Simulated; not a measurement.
**The substitutional impurity Cs_Ca in CaO (Fm-3m) at charge −1**

How does the lattice of CaO (Fm-3m) respond to Cs_Ca at charge −1, and which states lie at the filling edge? The model is a cell of 54 host atoms with 1 Ca taken out and 1 Cs put in.

Program: an electronic-structure code. Level of theory: plane-wave PAW DFT, r2SCAN; relaxation and single points of a defect supercell at fixed charge in a uniform background. Results are calculated unless marked as measured.

### 1. Set-up

The cell holds 54 atoms: 26 Ca, 27 O and 1 Cs. Cell: a = 10.173 Å, b = 10.173 Å, c = 10.173 Å, α = 60.0°, β = 60.0°, γ = 60.0°. It derives from CaO (space group Fm-3m). Nearest the centre at fractional (0.667, 0.667, 0.333): Cs51 at 0.00 Å, O28 at 2.40 Å, O44 at 2.40 Å, O32 at 2.40 Å, O34 at 2.40 Å, O46 at 2.40 Å, O50 at 2.40 Å, Ca21 at 3.39 Å. The cell carries charge −1.

Known beforehand: the electronic dielectric constant, 3.85, and the static one, 16.67, computed on the host (DFPT, PBEsol, on the r2SCAN cell), and a cell off the functional's own equilibrium shifts the ionic part.

The cell's shortest repeat is 10.2 Å.

### 2. Relaxing the atoms, r2SCAN

Each atom starts 0.05 Å or so off its site in a random direction: a symmetric start keeps its symmetry, and would miss off-centre moves and Jahn–Teller distortions. Forces are taken at one point at (¼, ¼, ¼). The cell holds 1 electron more than the neutral one, with a uniform background that keeps it neutral on the whole.

Input file qm1.relax/input.yaml:

```yaml
crystal:
  lattice:
    - [0.0, 7.19307716, 7.19307716]
    - [7.19307716, 0.0, 7.19307716]
    - [7.19307716, 7.19307716, 0.0]
  atoms:
    - { symbol: Ca, position: [0.0, 0.0, 0.0] }
    - { symbol: O, position: [0.16666667, 0.16666667, 0.16666667] }
    - { symbol: Ca, position: [0.0, 0.0, 0.33333333] }
    - { symbol: O, position: [0.16666667, 0.16666667, 0.5] }
    - { symbol: Ca, position: [0.0, 0.0, 0.66666667] }
    - { symbol: O, position: [0.16666667, 0.16666667, 0.83333333] }
    - { symbol: Ca, position: [0.0, 0.33333333, 0.0] }
    - { symbol: O, position: [0.16666667, 0.5, 0.16666667] }
    - { symbol: Ca, position: [0.0, 0.33333333, 0.33333333] }
    - { symbol: O, position: [0.16666667, 0.5, 0.5] }
    - { symbol: Ca, position: [0.0, 0.33333333, 0.66666667] }
    - { symbol: O, position: [0.16666667, 0.5, 0.83333333] }
    - { symbol: Ca, position: [0.0, 0.66666667, 0.0] }
    - { symbol: O, position: [0.16666667, 0.83333333, 0.16666667] }
    - { symbol: Ca, position: [0.0, 0.66666667, 0.33333333] }
    - { symbol: O, position: [0.16666667, 0.83333333, 0.5] }
    - { symbol: Ca, position: [0.0, 0.66666667, 0.66666667] }
    - { symbol: O, position: [0.16666667, 0.83333333, 0.83333333] }
    - { symbol: Ca, position: [0.33333333, 0.0, 0.0] }
    - { symbol: O, position: [0.5, 0.16666667, 0.16666667] }
    - { symbol: Ca, position: [0.33333333, 0.0, 0.33333333] }
    - { symbol: O, position: [0.5, 0.16666667, 0.5] }
    - { symbol: Ca, position: [0.33333333, 0.0, 0.66666667] }
    - { symbol: O, position: [0.5, 0.16666667, 0.83333333] }
    - { symbol: Ca, position: [0.33333333, 0.33333333, 0.0] }
    - { symbol: O, position: [0.5, 0.5, 0.16666667] }
    - { symbol: Ca, position: [0.33333333, 0.33333333, 0.33333333] }
    - { symbol: O, position: [0.5, 0.5, 0.5] }
    - { symbol: Ca, position: [0.33333333, 0.33333333, 0.66666667] }
    - { symbol: O, position: [0.5, 0.5, 0.83333333] }
    - { symbol: Ca, position: [0.33333333, 0.66666667, 0.0] }
    - { symbol: O, position: [0.5, 0.83333333, 0.16666667] }
    - { symbol: Ca, position: [0.33333333, 0.66666667, 0.33333333] }
    - { symbol: O, position: [0.5, 0.83333333, 0.5] }
    - { symbol: Ca, position: [0.33333333, 0.66666667, 0.66666667] }
    - { symbol: O, position: [0.5, 0.83333333, 0.83333333] }
    - { symbol: Ca, position: [0.66666667, 0.0, 0.0] }
    - { symbol: O, position: [0.83333333, 0.16666667, 0.16666667] }
    - { symbol: Ca, position: [0.66666667, 0.0, 0.33333333] }
    - { symbol: O, position: [0.83333333, 0.16666667, 0.5] }
    - { symbol: Ca, position: [0.66666667, 0.0, 0.66666667] }
    - { symbol: O, position: [0.83333333, 0.16666667, 0.83333333] }
    - { symbol: Ca, position: [0.66666667, 0.33333333, 0.0] }
    - { symbol: O, position: [0.83333333, 0.5, 0.16666667] }
    - { symbol: Ca, position: [0.66666667, 0.33333333, 0.33333333] }
    - { symbol: O, position: [0.83333333, 0.5, 0.5] }
    - { symbol: Ca, position: [0.66666667, 0.33333333, 0.66666667] }
    - { symbol: O, position: [0.83333333, 0.5, 0.83333333] }
    - { symbol: Ca, position: [0.66666667, 0.66666667, 0.0] }
    - { symbol: O, position: [0.83333333, 0.83333333, 0.16666667] }
    - { symbol: Cs, position: [0.66666667, 0.66666667, 0.33333333] }
    - { symbol: O, position: [0.83333333, 0.83333333, 0.5] }
    - { symbol: Ca, position: [0.66666667, 0.66666667, 0.66666667] }
    - { symbol: O, position: [0.83333333, 0.83333333, 0.83333333] }
  host:
    repeats: [3, 3, 3]
    atoms:
      - { symbol: Ca, position: [0.0, 0.0, 0.0] }
      - { symbol: O, position: [0.5, 0.5, 0.5] }
total_charge: -1
basis:
  ecutwfc: 500
  xc_grid: 2
hamiltonian:
  xc: r2scan
  pseudopotentials: { kind: paw, paw: { folder: soft_1 } }
kpoints:
  mp_grid: { grid: [1, 1, 1], shift: [0.25, 0.25, 0.25] }
scf:
  occupations: { method: fixed }
  max_iter: 100
output:
  forces: true
  charged_corrections:
    epsilon: 3.85
    static_epsilon: 16.67
    defect_position: [0.666667, 0.666667, 0.333333]
relax:
  f_tol: 0.02
  max_steps: 80
  random_displacement: { amplitude: 0.05, seed: 9323 }
checkpoint:
  write: "../qm1.relax.run"
  compress: false
  write_wavefunctions: true
  write_every: 100000
```

The run is started by

```
dft run input.yaml --threads 4 --pin off --max-ram 15073MiB --backend cpu --events-out ev --progress --plain --runs-dir out
```

Numbers of over 12 decimals in the logs are rounded to 6 here.

Log:

```text
[... repeated set-up lines and file paths are left out, and long positions are rounded to six places ...]
Engine: dft, aarch64-unknown-linux-gnu
Pseudopotentials: kind: paw
Pseudopotential: Ca, paw, valence charge 10, recommended cutoff 500 eV (meta_gga), soft_1/Ca.paw
Pseudopotential: O, paw, valence charge 6, recommended cutoff 500 eV (meta_gga), soft_1/O.paw
Pseudopotential: Cs, paw, valence charge 9, recommended cutoff 500 eV (meta_gga), soft_1/Cs.paw
Functional definition: r2SCAN
  parameter k0 = 0.174
  parameter k1 = 0.065
  parameter a1 = 4.9479
  exchange = r2scan_x(k0 = k0, k1 = k1, a1 = a1)
  correlation = r2scan_c
Crystal: 54 atoms, lattice volume = 744.345 Å³
Basis set: ecut = 500 eV, 18883 PW (Γ), exchange–correlation on 150×150×150 points (8 copies of the dense FFT grid, shifted against one another)
Bands: 270, of which v1, the nominal top of the filled ones, is band 216 counted from 1 (215 counted from 0)
Symmetry: 1 space group operations
k-points: 1
Non-local potential: Ca, projectors of the file, l = 0: 3, l = 1: 2, l = 2: 2
Non-local potential: O, projectors of the file, l = 0: 2, l = 1: 2, l = 2: 1
Non-local potential: Cs, projectors of the file, l = 0: 3, l = 1: 2, l = 2: 2, l = 3: 2
PAW form: soft (Blöchl's): semilocal exchange-correlation on the pseudo side does not see the compensation charge
PAW frozen core: Ca, regenerated for the run's functional (the file was generated under x = pbe(κ = 0.804, μ = 0.219515), c = pbe(β = 0.066725))
PAW frozen core: O, regenerated for the run's functional (the file was generated under x = pbe(κ = 0.804, μ = 0.219515), c = pbe(β = 0.066725))
PAW frozen core: Cs, regenerated for the run's functional (the file was generated under x = pbe(κ = 0.804, μ = 0.219515), c = pbe(β = 0.066725))
PAW one-centre angular grid: Ca, 302 points (default); XC on 160 Gauss nodes
PAW one-centre angular grid: O, 302 points (default); XC on 160 Gauss nodes
PAW one-centre angular grid: Cs, 302 points (default); XC on 160 Gauss nodes
Initial density: superposition of atomic densities (chi_scale 0.1, normalization cell, long waves kept (reshape's long-wave potential 0.02 eV rms))
Initial wavefunctions: pseudopotential atomic-orbital guess
Functional: x = r2scan, c = r2scan; τ floored in thin density (d = 2e-4 eV/Å³)
SCF iter   1: F=—  HF=-68487.157989 eV  |F-HF|=—  |Δ(HF+E_count)|=         —  Δρ=8.65e-2  dr2=4.70e1  dr2_τ=1.19e0  ethr=3.10e-3  ⟨swp⟩=5.0  Hψ=829  notcnv=0  defer=54
preconditioner: auto → Resta (q_TF=auto, 2.492 Å⁻¹)  ε∞=3.1  [insulator: Δε(μ)=2.571 eV  Ē_g=18.274 eV  n_scr=180 (ndim 8)  ℏωp=26.5 eV  f_vac=0.000  ε∞_Penn≈3.1]
SCF iter   2: F=—  HF=-68483.589894 eV  |F-HF|=—  |Δ(HF+E_count)|=    3.57e0  Δρ=3.50e-2  dr2=1.01e1  dr2_τ=1.56e0  ethr=3.10e-3  ⟨swp⟩=4.0  Hψ=512  notcnv=0  defer=53
SCF iter   3: F=—  HF=-68483.390229 eV  |F-HF|=—  |Δ(HF+E_count)|=   2.00e-1  Δρ=1.76e-2  dr2=2.35e0  dr2_τ=1.49e-1  ethr=2.33e-3  ⟨swp⟩=3.0  Hψ=358  notcnv=0  defer=54
SCF iter   4: F=—  HF=-68484.335459 eV  |F-HF|=—  |Δ(HF+E_count)|=   9.45e-1  Δρ=4.13e-3  dr2=9.27e-2  dr2_τ=9.79e-3  ethr=5.44e-4  ⟨swp⟩=5.0  Hψ=519  notcnv=0  defer=51
SCF iter   5: F=—  HF=-68484.367289 eV  |F-HF|=—  |Δ(HF+E_count)|=   3.18e-2  Δρ=1.97e-3  dr2=2.33e-2  dr2_τ=2.64e-3  ethr=2.15e-5  ⟨swp⟩=3.0  Hψ=405  notcnv=0  defer=54
SCF iter   6: F=—  HF=-68484.363198 eV  |F-HF|=—  |Δ(HF+E_count)|=   4.09e-3  Δρ=4.49e-4  dr2=7.73e-4  dr2_τ=1.54e-4  ethr=5.40e-6  ⟨swp⟩=2.0  Hψ=404  notcnv=0  defer=52
SCF iter   7: F=—  HF=-68484.365540 eV  |F-HF|=—  |Δ(HF+E_count)|=   2.34e-3  Δρ=1.15e-4  dr2=7.73e-5  dr2_τ=8.05e-6  ethr=1.79e-7  ⟨swp⟩=2.0  Hψ=488  notcnv=0  defer=52
SCF iter   8: F=—  HF=-68484.365548 eV  |F-HF|=—  |Δ(HF+E_count)|=   8.36e-6  Δρ=5.73e-5  dr2=1.98e-5  dr2_τ=2.36e-6  ethr=2.31e-9  ⟨swp⟩=5.0  Hψ=789  notcnv=0
SCF iter   9: F=-68484.365545 eV  HF=-68484.365545 eV  |F-HF|=1.34e-7  |Δ(HF+E_count)|=   2.97e-6  Δρ=6.04e-6  dr2=1.91e-7  dr2_τ=1.91e-8  ethr=2.31e-9  ⟨swp⟩=4.0  Hψ=619  notcnv=0
SCF 1 converged in 9 iterations: F = -68484.365545 eV  dr2 = 1.91e-7
  greatest PAW one-centre occupation: 0.995 electrons in one spin orbital (limit 2), on the Ca atom at site 28 (counted from 0), in its partial waves of l = 0
relax step   1: F+E_penalty+E_count = -68484.36554536 eV  Δ(F+E_penalty+E_count) = +0.000e0 eV  max|allowed force component| = 5.548e0 eV/Å  Δτ_max = 0.0000 Å  (9 SCF iters, dr2 threshold 1.00e-5 eV, accepted)
[... the SCF cycles and remarks between the steps are left out from here to the last step ...]
relax step   2: F+E_penalty+E_count = -68488.07664190 eV  Δ(F+E_penalty+E_count) = -3.711e0 eV  max|allowed force component| = 1.598e0 eV/Å  Δτ_max = 0.1949 Å  (6 SCF iters, dr2 threshold 1.00e-4 eV, accepted)
relax step   3: F+E_penalty+E_count = -68488.73602427 eV  Δ(F+E_penalty+E_count) = -6.594e-1 eV  max|allowed force component| = 2.317e-1 eV/Å  Δτ_max = 0.1016 Å  (6 SCF iters, dr2 threshold 1.00e-4 eV, accepted)
relax step   4: F+E_penalty+E_count = -68488.74879103 eV  Δ(F+E_penalty+E_count) = -1.277e-2 eV  max|allowed force component| = 1.488e-2 eV/Å  Δτ_max = 0.0192 Å  (5 SCF iters, dr2 threshold 3.36e-6 eV, accepted)
iter 1 solved again at ethr=2.59e-10 eV; its pass at ethr=3.10e-3 eV (dr2=1.12e-6 eV) is discarded
SCF iter   1: F=—  HF=-68488.748791 eV  |F-HF|=—  |Δ(HF+E_count)|=         —  Δρ=1.47e-5  dr2=1.12e-6  dr2_τ=2.54e-7  ethr=2.59e-10  ⟨swp⟩=1.0  Hψ=656  notcnv=0  defer=48
SCF iter   2: F=—  HF=-68488.748791 eV  |F-HF|=—  |Δ(HF+E_count)|=   3.11e-7  Δρ=8.46e-6  dr2=3.74e-7  dr2_τ=4.41e-8  ethr=2.59e-10  ⟨swp⟩=2.0  Hψ=305  notcnv=0  defer=48
SCF iter   3: F=—  HF=-68488.748791 eV  |F-HF|=—  |Δ(HF+E_count)|=   2.56e-7  Δρ=4.83e-6  dr2=1.48e-7  dr2_τ=1.93e-8  ethr=8.66e-11  ⟨swp⟩=2.0  Hψ=333  notcnv=0  defer=48
SCF iter   4: F=-68488.748791 eV  HF=-68488.748791 eV  |F-HF|=4.95e-10  |Δ(HF+E_count)|=   7.04e-9  Δρ=5.49e-7  dr2=1.21e-9  dr2_τ=1.95e-10  ethr=2.31e-11  ⟨swp⟩=4.0  Hψ=722  notcnv=0
SCF 5 converged in 4 iterations: F = -68488.748791 eV  dr2 = 1.21e-9
relax step   5: F+E_penalty+E_count = -68488.74879133 eV  Δ(F+E_penalty+E_count) = -3.047e-7 eV  max|allowed force component| = 1.489e-2 eV/Å  Δτ_max = 0.0000 Å  (4 SCF iters, accepted)
NSCF: frozen V_eff on 1 k-points
the band table was solved once a step of the walk had ended and its energy, with any forces and stress, was formed, with the checks that follow a solve (1238 applications of the Hamiltonian). They found nothing against the state; [...]
iter 1 solved again at ethr=1.00e-12 eV; its pass at ethr=3.10e-3 eV (dr2=1.22e-9 eV) is discarded
SCF iter   1: F=—  HF=-68488.748791 eV  |F-HF|=—  |Δ(HF+E_count)|=         —  Δρ=5.49e-7  dr2=1.21e-9  dr2_τ=1.95e-10  ethr=1.00e-12  ⟨swp⟩=2.0  Hψ=957  notcnv=0
SCF iter   2: F=-68488.748791 eV  HF=-68488.748791 eV  |F-HF|=2.04e-10  |Δ(HF+E_count)|=  4.51e-10  Δρ=3.00e-7  dr2=4.33e-10  dr2_τ=5.16e-11  ethr=1.00e-12  ⟨swp⟩=2.0  Hψ=470  notcnv=0
SCF 6 converged in 2 iterations: F = -68488.748791 eV  dr2 = 4.33e-10
NSCF: frozen V_eff on 1 k-points
the band table was solved once a step of the walk had ended and its energy, with any forces and stress, was formed, with the checks that follow a solve (884 applications of the Hamiltonian). They found nothing against the state; [...]
SCF converged after 2 iterations
Free energy (F): -68488.748791 eV
Harris-Foulkes:  -68488.748791 eV  (|F-HF|=2.04e-10)
Internal energy: -68488.748791 eV  (E = F + TS)
E sigma→0 (E₀):  -68488.748791 eV
Fermi energy:    8.122139 eV
--- Per-component energies (eV) ---
  E_band       = -2837.957583
  E_kinetic    = 11448.342980
  E_local      = -23605.777498  (includes V_loc(G=0)·N_el)
  E_nonlocal   = 3752.921448
  E_hartree    = 7908.857711
  E_xc         = -5461.960984
  E_vxc        = -7688.518025  (∫ρ·V_xc dr)
  E_paw        = -32185.525248  (= ΣΔE_a)
  E_vpaw       = -3031.709681  (= ΣTr[D̂ρ^β])
  E_aug_tail   = 0.007138  (compensation charges beyond the density's cutoff)
  E_vtau       = 469.060793  (kinetic-family band-sum trace: ∫τ·v_τ [+ j·A + Jᵃ·Aᵃ] dr)
  E_ewald      = -30339.064505
  E_core_change = -6.549834  (= ΣΔE_core)
  E_smearing   = -0.000000  (= −TS)
  E_closure    = -0.000000  (closes the sum)
  E_deformation_potential = -19.574145  (in the stress; not in F)
  Σ components = -68488.748791   (vs F -68488.748791, Δ=0.00e0)
--- Forces (eV/Å), atoms counted from 1 ---
  atom   1  Ca    -0.01102714    -0.00146376    -0.00778152
  atom   2  O      0.00111766     0.00154989     0.00038142
  [... 25 atoms left out ...]
  atom  28  O     -0.01318955    -0.00698699     0.00120342
  [... 3 atoms left out ...]
  atom  32  O     -0.00480101     0.00254145    -0.00580814
  atom  33  Ca    -0.00178505    -0.00218544    -0.00225352
  atom  34  O     -0.00208428     0.00566860     0.01383437
  atom  35  Ca     0.00148178     0.00031350    -0.00228848
  [... 8 atoms left out ...]
  atom  44  O      0.00104891    -0.00275517    -0.01396180
  atom  45  Ca    -0.00506023     0.00054141    -0.00383221
  atom  46  O      0.00326032    -0.00127712     0.00677651
  [... 3 atoms left out ...]
  atom  50  O      0.01430323     0.00621705     0.00025124
  atom  51  Cs    -0.00023274     0.00015779     0.00037585
  [... 3 atoms left out ...]
  max |Σ_I F_I| component: 3.37e-2 eV/Å
--- Charged-cell corrections in eV (Makov–Payne, q = -1.000 e, ε = 16.670) ---
  F (periodic)     = -68488.748791  (uncorrected; the corrections below are reported, never added to it)
  E_corr1          = +0.137647  (monopole, q²α_M/2εL)
  F Makov-Payne    = -68488.611144  (F + E_corr1; no measured alignment; for a localised charge, not one spread in a band: unchecked)
  no potential alignment in this run, which stands beside a crystal: run the host's input off dft write-host-input, and read the two finished runs by dft place-levels (neither reads a slab, a wire or a sheet, whose cell leaves a vacuum)
--- Band table (eV) ---
  k-point 0: bands = ["-31.5072", "-31.4860", "-31.4593", "-31.4592", [... 262 left out ...] "16.0618", "16.0620", "16.1068", "16.1082"]
--- Relaxed structure (5 steps of the walk, 5 accepted, 0 SCFs on fresh bases) ---
  F+E_penalty+E_count = -68488.74879133 eV   max|allowed force component| = 1.489e-2 eV/Å
  atoms:
    - { symbol: Ca, position: [0.003257, 0.002560, -0.002622] }
    - { symbol: O, position: [0.167078, 0.166224, 0.168078] }
    [... 25 atoms left out ...]
    - { symbol: O, position: [0.481966, 0.481285, 0.518791] }
    [... 3 atoms left out ...]
    - { symbol: O, position: [0.482084, 0.851691, 0.148143] }
    - { symbol: Ca, position: [0.332942, 0.666393, 0.333357] }
    - { symbol: O, position: [0.481635, 0.851316, 0.518515] }
    - { symbol: Ca, position: [0.332832, 0.666302, 0.667630] }
    [... 8 atoms left out ...]
    - { symbol: O, position: [0.852612, 0.481387, 0.148029] }
    - { symbol: Ca, position: [0.667219, 0.332178, 0.333356] }
    - { symbol: O, position: [0.852222, 0.480922, 0.518440] }
    [... 3 atoms left out ...]
    - { symbol: O, position: [0.852362, 0.851275, 0.147774] }
    - { symbol: Cs, position: [0.667120, 0.666312, 0.333330] }
    [... 3 atoms left out ...]
```

Elapsed: 78 s, on 4 threads of Arm Neoverse V2, shared host; peak memory 1.9 GiB.

Step by step:

```csv
step,energy less that of the first step (eV),largest force component (eV/Å)
1,0.0000,5.5484
2,-3.7111,1.5979
3,-4.3705,0.2317
4,-4.3832,0.0149
5,-4.3832,0.0149
```

The atoms that moved most (Å, from the sites as typed, ahead of the random displacement, the mean shift of all atoms taken out):

```csv
atom,dx,dy,dz,length
O34,0.265,-0.002,-0.004,0.266
O46,-0.002,0.265,-0.002,0.265
O28,0.003,0.002,-0.265,0.265
O32,0.002,-0.265,0.002,0.265
O44,-0.265,0.001,0.004,0.265
O50,-0.004,-0.002,0.265,0.265
Ca23,0.041,0.001,0.002,0.041
Ca11,0.001,0.041,0.002,0.041
```

The largest force component ends at 0.0149 eV/Å, within the tolerance of 0.02 eV/Å. The energy fell by 4.38 eV, counted from the randomly displaced start.

Neighbours of Cs51 at the end:

```csv
atom,distance (Å)
O28,2.663
O34,2.663
O50,2.663
O46,2.663
O32,2.663
O44,2.663
Ca45,3.398
Ca39,3.398
Ca15,3.399
Ca33,3.399
Ca53,3.399
Ca49,3.399
Ca21,3.400
Ca47,3.401
Ca35,3.401
Ca9,3.401
```

(Continued in part 2 of 2.)

[Logs are printed without paths, hosts, clocks, repeated set-up lines and the standing remarks that a program may print on its own settings, such as how far it seeks lower states.]

[Hosts, paths, dates, database ids (printed as entryN), source tags and the programs' standing remarks are cut or masked in the printed files.]

[A defect's name tells the site on which it was built; relaxed atoms can leave that site.]

[For some hosts the program warned that the k-mesh of the response run may be too coarse for force constants and the static dielectric constant; such warnings are not shown here.]
